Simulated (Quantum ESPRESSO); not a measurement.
# ZnCo3C: parallel and opposed starts

A self-consistent run ends on one state, which hangs on the start. Several orders of ZnCo3C are started in Quantum ESPRESSO and their energies compared.

Calculated with Quantum ESPRESSO 7.5; PBE; plane waves with GBRV 1.5 PBE potentials, no spin-orbit coupling.

This is a report of a sequence of runs, with most program output left out.

## 1. Starting point

It takes space group Pm-3m (No. 221, cubic). The conventional cell has a = 3.727 Å, b = 3.727 Å, c = 3.727 Å, α = 90.00°, β = 90.00°, γ = 90.00°. Nearest to Zn lie 12 Co at 2.64 Å. Nearest to Co lie 2 C at 1.86 Å and 4 Zn at 2.64 Å and 8 Co at 2.64 Å. Nearest to C lie 6 Co at 1.86 Å. Farther neighbours are not listed.

The cell comes from Materials Project 2023-11-01, a database of computed structures, and need not be the stable phase.

## 2. Run 1 (ferro +++)

The signs are those of the starting moments on the seeded atoms, the atoms that are given a moment.

Input file pw.in:

```
&CONTROL
  calculation = 'scf'
  prefix = 'pwscf'
  outdir = './tmp'
  pseudo_dir = './pseudo'
  disk_io = 'nowf'
/
&SYSTEM
  ibrav = 0
  celldm(1) = 8
  nat = 5
  ntyp = 3
  ecutwfc = 40
  ecutrho = 280
  nbnd = 51
  occupations = 'smearing'
  smearing = 'fd'
  degauss = 0.00734986
  nspin = 2
  starting_magnetization(1) = 0
  starting_magnetization(2) = 0.1176
  starting_magnetization(3) = 0
/
&ELECTRONS
  conv_thr = 1d-08
  electron_maxstep = 150
  mixing_beta = 0.3
/
ATOMIC_SPECIES
Zn     65.3800 zn_pbe_v1.uspp.F.UPF
Co     58.9332 co_pbe_v1.2.uspp.F.UPF
C      12.0110 c_pbe_v1.2.uspp.F.UPF
CELL_PARAMETERS alat
   0.8803653774225    0.0000000000000    0.0000000000000
   0.0000000000000    0.8803653774225    0.0000000000000
   0.0000000000000    0.0000000000000    0.8803653774225
ATOMIC_POSITIONS crystal
Zn      0.0000000000    0.0000000000    0.0000000000
Co      0.0000000000    0.5000000000    0.5000000000
Co      0.5000000000    0.5000000000    0.0000000000
Co      0.5000000000    0.0000000000    0.5000000000
C       0.5000000000    0.5000000000    0.5000000000
K_POINTS automatic
8 8 8 0 0 0
```

On the command line:

```sh
$ OMP_NUM_THREADS=1 mpirun -n 2 pw.x -nk 2 -in pw.in > pw.out
```

Wall time 94 s (2 MPI ranks of Arm Neoverse V1, shared host); peak memory 0.31 GiB; 3.1 min of CPU time.

Spin moment in the atom's sphere by atom:

| atom | spin moment in the atom's sphere (μB) |
| --- | --- |
| Zn1 | -0.022 |
| Co2 | 0.343 |
| Co3 | 0.343 |
| Co4 | 0.343 |
| C5 | -0.035 |

Read from the output:

```yaml
smearing_term_ts: 0.1435 eV
magnetization: 0.963 μB
absolute_magnetization: 1.218 μB
final_state: ferromagnetic
```

## 3. Start 2: ferri ++−

Input file pw.in:

```
&CONTROL
  calculation = 'scf'
  prefix = 'pwscf'
  outdir = './tmp'
  pseudo_dir = './pseudo'
  disk_io = 'nowf'
/
&SYSTEM
  ibrav = 0
  celldm(1) = 8
  nat = 5
  ntyp = 4
  ecutwfc = 40
  ecutrho = 280
  nbnd = 49
  occupations = 'smearing'
  smearing = 'fd'
  degauss = 0.00734986
  nspin = 2
  starting_magnetization(1) = 0
  starting_magnetization(2) = 0.1176
  starting_magnetization(3) = -0.1176
  starting_magnetization(4) = 0
/
&ELECTRONS
  conv_thr = 1d-08
  electron_maxstep = 150
  mixing_beta = 0.3
/
ATOMIC_SPECIES
Zn     65.3800 zn_pbe_v1.uspp.F.UPF
Co1    58.9332 co_pbe_v1.2.uspp.F.UPF
Co2    58.9332 co_pbe_v1.2.uspp.F.UPF
C      12.0110 c_pbe_v1.2.uspp.F.UPF
CELL_PARAMETERS alat
   0.8803653774225    0.0000000000000    0.0000000000000
   0.0000000000000    0.8803653774225    0.0000000000000
   0.0000000000000    0.0000000000000    0.8803653774225
ATOMIC_POSITIONS crystal
Zn      0.0000000000    0.0000000000    0.0000000000
Co1     0.0000000000    0.5000000000    0.5000000000
Co1     0.5000000000    0.5000000000    0.0000000000
Co2     0.5000000000    0.0000000000    0.5000000000
C       0.5000000000    0.5000000000    0.5000000000
K_POINTS automatic
8 8 8 0 0 0
```

Elapsed: 3.6 min, on 2 MPI ranks; peak memory 0.4 GiB.

Spin moment in the atom's sphere by atom:

| atom | spin moment in the atom's sphere (μB) |
| --- | --- |
| Zn1 | -0.022 |
| Co2 | 0.342 |
| Co3 | 0.342 |
| Co4 | 0.342 |
| C5 | -0.035 |

Read from the output:

| Property | Result |
| --- | --- |
| smearing term TS | 0.1436 eV |
| magnetization | 0.962 μB |
| absolute magnetization | 1.218 μB |
| final state | ferromagnetic |

The typed signs were not kept.

## 4. Run 3, typed as no spin polarisation

Input file pw.in:

```
&CONTROL
  calculation = 'scf'
  prefix = 'pwscf'
  outdir = './tmp'
  pseudo_dir = './pseudo'
  disk_io = 'nowf'
/
&SYSTEM
  ibrav = 0
  celldm(1) = 8
  nat = 5
  ntyp = 3
  ecutwfc = 40
  ecutrho = 280
  nbnd = 48
  occupations = 'smearing'
  smearing = 'fd'
  degauss = 0.00734986
/
&ELECTRONS
  conv_thr = 1d-08
  electron_maxstep = 150
  mixing_beta = 0.3
/
ATOMIC_SPECIES
Zn     65.3800 zn_pbe_v1.uspp.F.UPF
Co     58.9332 co_pbe_v1.2.uspp.F.UPF
C      12.0110 c_pbe_v1.2.uspp.F.UPF
CELL_PARAMETERS alat
   0.8803653774225    0.0000000000000    0.0000000000000
   0.0000000000000    0.8803653774225    0.0000000000000
   0.0000000000000    0.0000000000000    0.8803653774225
ATOMIC_POSITIONS crystal
Zn      0.0000000000    0.0000000000    0.0000000000
Co      0.0000000000    0.5000000000    0.5000000000
Co      0.5000000000    0.5000000000    0.0000000000
Co      0.5000000000    0.0000000000    0.5000000000
C       0.5000000000    0.5000000000    0.5000000000
K_POINTS automatic
8 8 8 0 0 0
```

Elapsed: 31 s, on 2 MPI ranks; peak memory 0.25 GiB.

Numbers from this step:

```yaml
smearing_term_ts: 0.1702 eV
final_state: non-magnetic (no spin polarisation)
```

## 5. Energies of the orders

An order is kept where moments of 0.15 μB or more survive with the typed signs; meshes match where a doubled cell samples the same k points as the first cell.

Orders:

| start | final state | typed order kept | energy over the lowest (meV a seeded atom) | largest site moment (μB) | net moment (μB a cell of the first run) | mesh matched | CPU time (s) |
| --- | --- | --- | --- | --- | --- | --- | --- |
| ferro +++ | ferromagnetic | yes | 0 | 0.3425 | 0.9626 | yes | 187.6 |
| ferri ++- | ferromagnetic | no | 0 | 0.3424 | 0.9621 | yes | 434.7 |
| no spin polarisation | non-magnetic | - | 3.346 | 0 | 0 | yes | 60.98 |

## 6. Summary of results

| Item | Value |
| --- | --- |
| lowest state found | ferromagnetic (from ferro +++ and ferri ++-) |
| largest site moment | 0.342 μB |
| state without moments | 3.35 meV a seeded atom higher |

In words: At this level spin polarisation gains little. 1 start left the typed signs, so such an energy belongs to the state reached, not the one typed. Only these 3 starts were compared; other wavevectors, canted and longer-period orders were not. Energies are free energies at an electronic temperature of 1160 K, which lowers moments and differences where the moments are itinerant.

[Logs and program files are shortened in this print: banners, set-up blocks, solver, clock and traceback lines can be left out without a mark of their own.]

[Logs are printed without paths, hosts, clocks, repeated set-up lines and the standing remarks that a program may print on its own settings, such as how far it seeks lower states.]

[Hosts, paths, dates, database ids (printed as entryN), source tags and the programs' standing remarks are cut or masked in the printed files.]

[Where a cell is said to come from a database of computed structures, the database is the Materials Project.]
